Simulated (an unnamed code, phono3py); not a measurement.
## Scattering channels in AlAs (F-43m), one at a time

Aim: with force constants in hand, see how mesh, solver, isotopes and boundaries change the conductivity of AlAs.

What experiment has found for this phase:
- thermal conductivity 98 W/m/K near room temperature (given in “Combining the AFLOW GIBBS and Elastic Libraries to efficiently and robustly screen thermo-mechanical properties of solids”, 2017, arXiv:1611.05714)

Method: DFT LDA, scalar-relativistic, plane waves, PAW; PAW set soft_1; phono3py on the unnamed code's force constants, in phono3py 4.10.0.

### 1. The structure

It takes space group F-43m (No. 216, cubic). The conventional cell has a = 5.629 Å, b = 5.629 Å, c = 5.629 Å, α = 90.00°, β = 90.00°, γ = 90.00°. Al has 4 As at 2.44 Å nearest. Nearest to As lie 4 Al at 2.44 Å. Farther neighbours are not listed.

### 2. Relaxation-time solution

The base run: each mode relaxes on its own with natural isotopes, and rates are split into normal and umklapp parts.

Input file phono3py.yaml:

```yaml
phono3py:
  version: "4.10.0"
  frequency_unit_conversion_factor: 15.633302
  symmetry_tolerance: 1.00000e-05

physical_unit:
  atomic_mass: "AMU"
  length: "angstrom"

space_group:
  type: "F-43m"
  number: 216
  Hall_symbol: "F -4 2 3"

primitive_matrix:
- [  1.000000000000000,  0.000000000000000,  0.000000000000000 ]
- [  0.000000000000000,  1.000000000000000,  0.000000000000000 ]
- [  0.000000000000000,  0.000000000000000,  1.000000000000000 ]

supercell_matrix:
- [   3,   0,   0 ]
- [   0,   3,   0 ]
- [   0,   0,   3 ]

# [primitive_cell block left out]
unit_cell:
  lattice:
  - [     0.000000000000000,     2.814436708000000,     2.814436708000000 ] # a
  - [     2.814436708000000,     0.000000000000000,     2.814436708000000 ] # b
  - [     2.814436708000000,     2.814436708000000,     0.000000000000000 ] # c
  points:
  - symbol: Al # 1
    coordinates: [  0.000000000000000,  0.000000000000000,  0.000000000000000 ]
    mass: 26.981538
    reduced_to: 1
  - symbol: As # 2
    coordinates: [  0.250000000000000,  0.250000000000000,  0.250000000000000 ]
    mass: 74.921595
    reduced_to: 2

# [supercell block left out]
phonon_supercell_matrix:
- [   6,   0,   0 ]
- [   0,   6,   0 ]
- [   0,   0,   6 ]

# [phonon_primitive_cell block left out]
# [phonon_supercell block left out]
nac:
  born_effective_charge:
  - # 1 (Al)
    - [  2.148050712557910,  0.000000000000000,  0.000000000000000 ]
    - [  0.000000000000000,  2.148050712557910,  0.000000000000000 ]
    - [  0.000000000000000,  0.000000000000000,  2.148050712557910 ]
  - # 2 (As)
    - [ -2.148050712557910,  0.000000000000000,  0.000000000000000 ]
    - [  0.000000000000000, -2.148050712557910,  0.000000000000000 ]
    - [  0.000000000000000,  0.000000000000000, -2.148050712557910 ]
  dielectric_constant:
    - [  9.438149166309426,  0.000000000000000,  0.000000000000000 ]
    - [  0.000000000000000,  9.438149166309424,  0.000000000000000 ]
    - [  0.000000000000000,  0.000000000000000,  9.438149166309429 ]
  unit_conversion_factor: 14.399645
```

Started as:

```
phono3py phono3py.yaml --mesh 19 19 19 --br --isotope --nu --ts 50 100 150 200 300 400 500 600 800
```

Log:

```text
Rust backend (phonors) using rayon (8 threads).
Running in phono3py.load mode.
Spglib version 2.8.0
----------------------------- General settings -----------------------------
Run mode: conductivity-RTA
HDF5 data compression filter: gzip
Crystal structure was read from "phono3py.yaml".
Supercell (dim): [3 3 3]
Phonon supercell (dim-fc2): [6 6 6]
Primitive matrix:
  [1. 0. 0.]
  [0. 1. 0.]
  [0. 0. 1.]
Spacegroup: F-43m (216)
Use -v option to watch primitive cell, unit cell, and supercell structures.
NAC parameters were read from "phono3py.yaml".
fc3 was read from "fc3.hdf5".
fc2 was read from "fc2.hdf5".
----------------------------- Force constants ------------------------------
Max drift of fc3: 0.00000000 (zzz) 0.00000000 (zzz) 0.00000000 (zzz)
Max drift of fc2: -0.00000000 (zz) -0.00000000 (zz)
--------------------------- Calculation settings ---------------------------
Non-analytical term correction (NAC): True
NAC unit conversion factor:  14.39964
BZ integration: Tetrahedron-method
Temperature:  50.0  100.0  150.0  200.0  300.0 ... 800.0
Cutoff frequency: 0.01
Mesh sampling: [ 19 19 19 ]
Generating grid system ... [ 19 19 19 ]
fc3-r2q-transformation over three atoms: True
--------------------------- Phonon calculations ----------------------------
Use NAC by Gonze et al. (no real space sum in current implementation)
  PRB 50, 13035(R) (1994), PRB 55, 10355 (1997)
  G-cutoff distance: 1.17, Number of G-points: 307, Lambda: 0.37
Running harmonic phonon calculations...
-------------------- Lattice thermal conductivity (RTA) --------------------
Running heat capacity calculations...
Running velocity calculations...
Running isotope scattering calculations with tetrahedron method...
======================= Grid point 0 (1/220) =======================
q-point: ( 0.00  0.00  0.00)
Boundary mean free path (millimeter): 1000.000
Mass variance parameters: 0.00e+00 0.00e+00
Number of triplets: 220
Frequency     group velocity (x, y, z)     |gv|
  -0.000   (   0.000    0.000    0.000)    0.000
  -0.000   (   0.000    0.000    0.000)    0.000
   0.000   (   0.000    0.000    0.000)    0.000
  10.749   (   0.000    0.000    0.000)    0.000
  10.749   (   0.000    0.000    0.000)    0.000
  10.749   (   0.000    0.000   -0.000)    0.000
======================= Grid point 1 (2/220) =======================
q-point: ( 0.05  0.00  0.00)
Boundary mean free path (millimeter): 1000.000
Mass variance parameters: 0.00e+00 0.00e+00
Number of triplets: 670
Frequency     group velocity (x, y, z)     |gv|
   0.469   ( -16.473   16.473   16.473)   28.531
   0.469   ( -16.473   16.473   16.473)   28.531
   1.026   ( -36.045   36.045   36.045)   62.431
  10.730   (   1.355   -1.355   -1.355)    2.347
  10.730   (   1.355   -1.355   -1.355)    2.347
  11.824   (   0.618   -0.618   -0.618)    1.071
[217 grid points left out]
======================= Grid point 1647 (220/220) =======================
q-point: (-0.26  0.47  0.21)
Boundary mean free path (millimeter): 1000.000
Mass variance parameters: 0.00e+00 0.00e+00
Number of triplets: 1810
Frequency     group velocity (x, y, z)     |gv|
   3.641   (  10.204    4.465   -0.000)   11.138
   3.959   (  -5.456    1.110    0.000)    5.567
   5.819   (   0.378   -2.165    0.000)    2.198
  10.023   (   4.693   -0.372   -0.000)    4.707
  10.117   (  -3.032    5.741   -0.000)    6.492
  10.260   (  -4.224   -8.706    0.000)    9.677
=================== End of collection of collisions ===================
----------- Thermal conductivity (W/m-k) with tetrahedron method -----------
#  T(K)        xx         yy         zz         yz         xz         xy
   50.0    1022.540   1022.540   1022.540     -0.000      0.000      0.000
  100.0     301.098    301.098    301.098     -0.000      0.000      0.000
  150.0     169.764    169.764    169.764     -0.000      0.000      0.000
  200.0     119.766    119.766    119.766     -0.000      0.000      0.000
  300.0      76.598     76.598     76.598     -0.000      0.000      0.000
  400.0      56.678     56.678     56.678     -0.000      0.000      0.000
  500.0      45.072     45.072     45.072     -0.000      0.000      0.000
  600.0      37.441     37.441     37.441     -0.000      0.000      0.000
  800.0      27.994     27.994     27.994     -0.000      0.000      0.000

Thermal conductivity related properties were written into
"kappa-m191919.hdf5".
Summary of calculation was written in "phono3py.yaml".
```

Wall time 22 s (8 threads of Arm Neoverse V2, shared host); peak memory 0.26 GiB; 2.5 min of CPU time.

This step gave:

| Quantity | Value |
| --- | --- |
| κ at 300 K | 76.6 W/m/K |
| κ xx, yy, zz at 300 K | 76.6, 76.6, 76.6 W/m/K |
| normal share of three-phonon scattering at 300 K | 0.392 |

W/m/K. Kappa, by row:

| T (K) | xx | yy | zz | yz | xz | xy |
| --- | --- | --- | --- | --- | --- | --- |
| 50 | 1023 | 1023 | 1023 | 0 | 0 | 0 |
| 100 | 301.1 | 301.1 | 301.1 | 0 | 0 | 0 |
| 150 | 169.8 | 169.8 | 169.8 | 0 | 0 | 0 |
| 200 | 119.8 | 119.8 | 119.8 | 0 | 0 | 0 |
| 300 | 76.6 | 76.6 | 76.6 | 0 | 0 | 0 |
| 400 | 56.68 | 56.68 | 56.68 | 0 | 0 | 0 |
| 500 | 45.07 | 45.07 | 45.07 | 0 | 0 | 0 |
| 600 | 37.44 | 37.44 | 37.44 | 0 | 0 | 0 |
| 800 | 27.99 | 27.99 | 27.99 | 0 | 0 | 0 |

The lattice thermal conductivity, xx by temperature:

| temperature (K) | lattice thermal conductivity, xx (W/m/K) |
| --- | --- |
| 50 | 1023 |
| 100 | 301 |
| 150 | 170 |
| 200 | 120 |
| 300 | 76.6 |
| 400 | 56.7 |
| 500 | 45.1 |
| 600 | 37.4 |
| 800 | 28.0 |

The mean scattering rate at 300 K by frequency:

| frequency (THz) | normal (1/ps) | umklapp (1/ps) |
| --- | --- | --- |
| 0.25 | 0.00105 | 9.1e-5 |
| 0.74 | 0.00266 | 3.2e-4 |
| 1.23 | 0.00317 | 3.8e-4 |
| 1.73 | 0.00515 | 0.00295 |
| 2.22 | 0.00641 | 0.011 |
| 2.72 | 0.00777 | 0.0221 |
| 3.21 | 0.00815 | 0.0212 |
| 3.70 | 0.00748 | 0.0149 |
| 4.20 | 0.0186 | 0.0271 |
| 4.69 | 0.0673 | 0.0539 |
| 5.19 | 0.0803 | 0.103 |
| 5.68 | 0.0535 | 0.143 |
| 6.17 | 0.0598 | 0.151 |
| 6.67 | - | - |
| 7.16 | - | - |
| 7.66 | - | - |
| 8.15 | - | - |
| 8.64 | - | - |
| 9.14 | - | - |
| 9.63 | - | - |
| 10.13 | 0.0203 | 0.0271 |
| 10.62 | 0.0263 | 0.0195 |
| 11.11 | 0.0363 | 0.079 |
| 11.61 | 0.084 | 0.161 |

The base value at 300 K is 76.6 W/(m K).

The lattice thermal conductivity, xx is 76.6 W/m/K at 300 K, going as T^-1.0 above 200 K.

### 3. Two programs, one set of constants

This step: DFT LDA, scalar-relativistic, plane waves, PAW; PAW set soft_1 (unnamed code).

The unnamed code's figure includes its coherence part. Comparison, by row:

| T (K) | unnamed-code RTA (W/m/K) | phono3py RTA (W/m/K) | difference (%) |
| --- | --- | --- | --- |
| 50 | 1032 | 1023 | -0.87 |
| 100 | 304.1 | 301.1 | -0.99 |
| 150 | 171.4 | 169.8 | -0.93 |
| 200 | 120.9 | 119.8 | -0.91 |
| 300 | 77.34 | 76.6 | -0.96 |
| 400 | 57.24 | 56.68 | -0.98 |
| 500 | 45.53 | 45.07 | -1.01 |
| 600 | 37.84 | 37.44 | -1.06 |
| 800 | 28.31 | 27.99 | -1.13 |

### 4. Without isotopes, third order supercell 3×3×3, supercell 6×6×6

Leaving out the isotope term shows how much the natural mass disorder scatters.

This step: DFT LDA, scalar-relativistic, plane waves, PAW; PAW set soft_1; phono3py on the unnamed code's force constants (phono3py 4.10.0).

phono3py.yaml is that of step 2.

Started as:

```
phono3py phono3py.yaml --mesh 19 19 19 --br --ts 50 100 150 200 300 400 500 600 800
```

Log:

```text
[banner, memory and clock lines left out]
Rust backend (phonors) using rayon (8 threads).
Running in phono3py.load mode.
Spglib version 2.8.0
----------------------------- General settings -----------------------------
Run mode: conductivity-RTA
HDF5 data compression filter: gzip
Crystal structure was read from "phono3py.yaml".
Supercell (dim): [3 3 3]
Phonon supercell (dim-fc2): [6 6 6]
Primitive matrix:
  [1. 0. 0.]
  [0. 1. 0.]
  [0. 0. 1.]
Spacegroup: F-43m (216)
Use -v option to watch primitive cell, unit cell, and supercell structures.
NAC parameters were read from "phono3py.yaml".
fc3 was read from "fc3.hdf5".
fc2 was read from "fc2.hdf5".
----------------------------- Force constants ------------------------------
Max drift of fc3: 0.00000000 (zzz) 0.00000000 (zzz) 0.00000000 (zzz)
Max drift of fc2: -0.00000000 (zz) -0.00000000 (zz)
--------------------------- Calculation settings ---------------------------
Non-analytical term correction (NAC): True
NAC unit conversion factor:  14.39964
BZ integration: Tetrahedron-method
Temperature:  50.0  100.0  150.0  200.0  300.0 ... 800.0
Cutoff frequency: 0.01
Mesh sampling: [ 19 19 19 ]
Generating grid system ... [ 19 19 19 ]
fc3-r2q-transformation over three atoms: True
--------------------------- Phonon calculations ----------------------------
  PRB 50, 13035(R) (1994), PRB 55, 10355 (1997)
  G-cutoff distance: 1.17, Number of G-points: 307, Lambda: 0.37
Running harmonic phonon calculations...
-------------------- Lattice thermal conductivity (RTA) --------------------
Running heat capacity calculations...
Running velocity calculations...
======================= Grid point 0 (1/220) =======================
q-point: ( 0.00  0.00  0.00)
Boundary mean free path (millimeter): 1000.000
Number of triplets: 220
Frequency     group velocity (x, y, z)     |gv|
  -0.000   (   0.000    0.000    0.000)    0.000
  -0.000   (   0.000    0.000    0.000)    0.000
   0.000   (   0.000    0.000    0.000)    0.000
  10.749   (   0.000    0.000    0.000)    0.000
  10.749   (   0.000    0.000    0.000)    0.000
  10.749   (   0.000    0.000   -0.000)    0.000
======================= Grid point 1 (2/220) =======================
q-point: ( 0.05  0.00  0.00)
Boundary mean free path (millimeter): 1000.000
Number of triplets: 670
Frequency     group velocity (x, y, z)     |gv|
   0.469   ( -16.473   16.473   16.473)   28.531
   0.469   ( -16.473   16.473   16.473)   28.531
   1.026   ( -36.045   36.045   36.045)   62.431
  10.730   (   1.355   -1.355   -1.355)    2.347
  10.730   (   1.355   -1.355   -1.355)    2.347
  11.824   (   0.618   -0.618   -0.618)    1.071
[217 grid points left out]
======================= Grid point 1647 (220/220) =======================
q-point: (-0.26  0.47  0.21)
Boundary mean free path (millimeter): 1000.000
Number of triplets: 1810
Frequency     group velocity (x, y, z)     |gv|
   3.641   (  10.204    4.465   -0.000)   11.138
   3.959   (  -5.456    1.110    0.000)    5.567
   5.819   (   0.378   -2.165    0.000)    2.198
  10.023   (   4.693   -0.372   -0.000)    4.707
  10.117   (  -3.032    5.741   -0.000)    6.492
  10.260   (  -4.224   -8.706    0.000)    9.677
=================== End of collection of collisions ===================
----------- Thermal conductivity (W/m-k) with tetrahedron method -----------
#  T(K)        xx         yy         zz         yz         xz         xy
   50.0    1022.540   1022.540   1022.540     -0.000      0.000      0.000
  100.0     301.098    301.098    301.098     -0.000      0.000      0.000
  150.0     169.764    169.764    169.764     -0.000      0.000      0.000
  200.0     119.766    119.766    119.766     -0.000      0.000      0.000
  300.0      76.598     76.598     76.598     -0.000      0.000      0.000
  400.0      56.678     56.678     56.678     -0.000      0.000      0.000
  500.0      45.072     45.072     45.072     -0.000      0.000      0.000
  600.0      37.441     37.441     37.441     -0.000      0.000      0.000
  800.0      27.994     27.994     27.994     -0.000      0.000      0.000

Thermal conductivity related properties were written into
"kappa-m191919.hdf5".
Summary of calculation was written in "phono3py.yaml".
```

Elapsed: 19 s, on 8 threads; peak memory 0.26 GiB; 2.2 min of CPU time.

W/m/K. Kappa, by row:

(Unchanged from step 2.)

Nothing changes, since the natural mass variance of these elements is zero or negligible.

### 5. Another q-mesh, third order supercell 3×3×3, supercell 6×6×6

The q-mesh of the transport sums changes, with the same scattering terms.

phono3py.yaml is that of step 4.

Started as:

```
phono3py phono3py.yaml --mesh 5 5 5 --br --isotope --ts 100 300 600
```

Log:

```text
[banner, memory and clock lines left out]
Rust backend (phonors) using rayon (8 threads).
Running in phono3py.load mode.
Spglib version 2.8.0
----------------------------- General settings -----------------------------
Run mode: conductivity-RTA
HDF5 data compression filter: gzip
Crystal structure was read from "phono3py.yaml".
Supercell (dim): [3 3 3]
Phonon supercell (dim-fc2): [6 6 6]
Primitive matrix:
  [1. 0. 0.]
  [0. 1. 0.]
  [0. 0. 1.]
Spacegroup: F-43m (216)
Use -v option to watch primitive cell, unit cell, and supercell structures.
NAC parameters were read from "phono3py.yaml".
fc3 was read from "fc3.hdf5".
fc2 was read from "fc2.hdf5".
----------------------------- Force constants ------------------------------
Max drift of fc3: 0.00000000 (zzz) 0.00000000 (zzz) 0.00000000 (zzz)
Max drift of fc2: -0.00000000 (zz) -0.00000000 (zz)
--------------------------- Calculation settings ---------------------------
Non-analytical term correction (NAC): True
NAC unit conversion factor:  14.39964
BZ integration: Tetrahedron-method
Temperature:  100.0  300.0  600.0
Cutoff frequency: 0.01
Mesh sampling: [ 5 5 5 ]
Generating grid system ... [ 5 5 5 ]
fc3-r2q-transformation over three atoms: True
--------------------------- Phonon calculations ----------------------------
  PRB 50, 13035(R) (1994), PRB 55, 10355 (1997)
  G-cutoff distance: 1.17, Number of G-points: 307, Lambda: 0.37
Running harmonic phonon calculations...
-------------------- Lattice thermal conductivity (RTA) --------------------
Running heat capacity calculations...
Running velocity calculations...
Running isotope scattering calculations with tetrahedron method...
======================= Grid point 0 (1/10) =======================
q-point: ( 0.00  0.00  0.00)
Boundary mean free path (millimeter): 1000.000
Mass variance parameters: 0.00e+00 0.00e+00
Number of triplets: 10
Frequency     group velocity (x, y, z)     |gv|
  -0.000   (   0.000    0.000    0.000)    0.000
  -0.000   (   0.000    0.000    0.000)    0.000
   0.000   (   0.000    0.000    0.000)    0.000
  10.749   (   0.000    0.000    0.000)    0.000
  10.749   (   0.000    0.000    0.000)    0.000
  10.749   (   0.000    0.000   -0.000)    0.000
======================= Grid point 1 (2/10) =======================
q-point: ( 0.20  0.00  0.00)
Boundary mean free path (millimeter): 1000.000
Mass variance parameters: 0.00e+00 0.00e+00
Number of triplets: 19
Frequency     group velocity (x, y, z)     |gv|
   1.569   ( -10.105   10.105   10.105)   17.503
   1.569   ( -10.105   10.105   10.105)   17.503
   3.611   ( -29.405   29.405   29.405)   50.932
  10.544   (   2.433   -2.433   -2.433)    4.214
  10.544   (   2.433   -2.433   -2.433)    4.214
  11.646   (   4.182   -4.182   -4.182)    7.244
[7 grid points left out]
======================= Grid point 40 (10/10) =======================
q-point: ( 0.60  0.40  0.20)
Boundary mean free path (millimeter): 1000.000
Mass variance parameters: 0.00e+00 0.00e+00
Number of triplets: 39
Frequency     group velocity (x, y, z)     |gv|
   3.371   (  -0.000    0.910   12.106)   12.140
   3.843   (  -0.000   14.291    2.012)   14.432
   5.716   (   0.000   -0.366    8.690)    8.697
   9.955   (  -0.000   -0.202   -0.801)    0.826
  10.247   (  -0.000    5.911   -3.956)    7.112
  10.466   (   0.000  -16.963   -4.629)   17.583
=================== End of collection of collisions ===================
----------- Thermal conductivity (W/m-k) with tetrahedron method -----------
#  T(K)        xx         yy         zz         yz         xz         xy
  100.0     197.341    197.341    197.341     -0.000     -0.000      0.000
  300.0      73.213     73.213     73.213     -0.000     -0.000      0.000
  600.0      37.251     37.251     37.251     -0.000     -0.000      0.000

Thermal conductivity related properties were written into
"kappa-m555.hdf5".
Summary of calculation was written in "phono3py.yaml".
```

Wall time 1.6 s (8 threads); peak memory 0.26 GiB; 1.7 s of CPU time.

This step gave:

* κ at 300 K: 73.21 W/m/K
* κ xx, yy, zz at 300 K: 73.21, 73.21, 73.21 W/m/K

W/m/K. Kappa, by row:

| T (K) | xx | yy | zz | yz | xz | xy |
| --- | --- | --- | --- | --- | --- | --- |
| 100 | 197.3 | 197.3 | 197.3 | 0 | 0 | 0 |
| 300 | 73.21 | 73.21 | 73.21 | 0 | 0 | 0 |
| 600 | 37.25 | 37.25 | 37.25 | 0 | 0 | 0 |

κ at 300 K goes from 76.6 in the base run to 73.2 W/(m K).

### 6. Another q-mesh, third order supercell 3×3×3, supercell 6×6×6 (run 2)

The q-mesh of the transport sums changes, with the same scattering terms.

phono3py.yaml is that of step 5.

Started as:

```
phono3py phono3py.yaml --mesh 7 7 7 --br --isotope --ts 100 300 600
```

Log:

```text
[banner, memory and clock lines left out]
Rust backend (phonors) using rayon (8 threads).
Running in phono3py.load mode.
Spglib version 2.8.0
----------------------------- General settings -----------------------------
Run mode: conductivity-RTA
HDF5 data compression filter: gzip
Crystal structure was read from "phono3py.yaml".
Supercell (dim): [3 3 3]
Phonon supercell (dim-fc2): [6 6 6]
Primitive matrix:
  [1. 0. 0.]
  [0. 1. 0.]
  [0. 0. 1.]
Spacegroup: F-43m (216)
Use -v option to watch primitive cell, unit cell, and supercell structures.
[...]
10.089   (  -0.456    5.675   -0.000)    5.694
  10.456   (  -7.780  -11.891    0.000)   14.210
=================== End of collection of collisions ===================
----------- Thermal conductivity (W/m-k) with tetrahedron method -----------
#  T(K)        xx         yy         zz         yz         xz         xy
  100.0     204.427    204.427    204.427     -0.000     -0.000      0.000
  300.0      61.058     61.058     61.058     -0.000     -0.000      0.000
  600.0      30.374     30.374     30.374     -0.000     -0.000      0.000

Thermal conductivity related properties were written into
"kappa-m777.hdf5".
Summary of calculation was written in "phono3py.yaml".
```

Elapsed: 1.7 s, on 8 threads; peak memory 0.26 GiB.

This mesh is too coarse for the transport sums: κ at 300 K comes out at 61.1 against 76.6 W/(m K) in the base run.

[end of part 1 of 5]

[Logs are printed without paths, hosts, clocks, repeated set-up lines and the standing remarks that a program may print on its own settings, such as how far it seeks lower states.]

[Hosts, paths, dates, database ids (printed as entryN), source tags and the programs' standing remarks are cut or masked in the printed files.]

[A step with changed settings may run another functional than the one named; its input shows which.]

[Pressures of single members of a volume series are the stress at the run's cutoff; with an incomplete basis they can lie off −dE/dV of the same runs, and they are not shown converged.]
